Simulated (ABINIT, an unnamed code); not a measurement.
Computed results, one entry a study.

```
ZrSe2 (P-3m1): zone-centre phonons
1.0
     3.68858    0.00000    0.00000
    -1.84429    3.19440    0.00000
     0.00000    0.00000    5.94973
Zr Se
1 2
Direct
  0.00000 0.00000 0.00000
  0.66667 0.33333 0.73324
  0.33333 0.66667 0.26676
# method: DFT LDA, scalar-relativistic, plane waves, JTH PAW pseudopotentials
# program: ABINIT 10.8.3
# settings of one run: cutoff 18 Ha, 9×9×6 k-mesh, nonlocal form spherical harmonics, Gaussian occupations, smearing width 0.01 Ha, q point (0, 0, 0), tolvrs 1.00e-10
# notes: In a metal the frequencies hang on the k mesh and the smearing, most of all near Kohn anomalies. The structure comes from a database by way of an earlier relaxation and need not be the phase that is stable at ambient conditions.
# space group after relaxation: P-3m1
# volume per atom: 23.4 Å³
# highest optical zone-centre mode (no LO-TO term): 254.4 cm⁻¹
# lowest optical zone-centre mode: 124.2 cm⁻¹
# imaginary optical modes at the zone centre (no q mesh in this session): none
```

Wall times in the study that this comes from, which may hold more runs than are used here (LDA, ZrSe2, 3 atoms), on shared hosts:

| program | run | k-mesh | cutoff | hardware | runs | wall time |
| --- | --- | --- | --- | --- | --- | --- |
| unnamed code | SCF | 6×6×4 | 420 eV | 4 threads of Intel Xeon at 2.70GHz | 1 | 1.1 s |
| unnamed code | cell relaxation | 9×9×4 | 420 eV | 4 threads of Intel Xeon at 2.70GHz | 1 | 13 s |
| unnamed code | cell relaxation | 9×9×6 | 420 eV | 4 threads of Intel Xeon at 2.70GHz | 1 | 10 s |

Each time is that of one step. Some steps read the files of earlier runs, which need not all be listed here.

[Host names and launcher messages were left out of these logs when they were recorded.]

[Logs are printed without paths, hosts, clocks, repeated set-up lines and the standing remarks that a program may print on its own settings, such as how far it seeks lower states.]

[Hosts, paths, dates, database ids (printed as entryN), source tags and the programs' standing remarks are cut or masked in the printed files.]
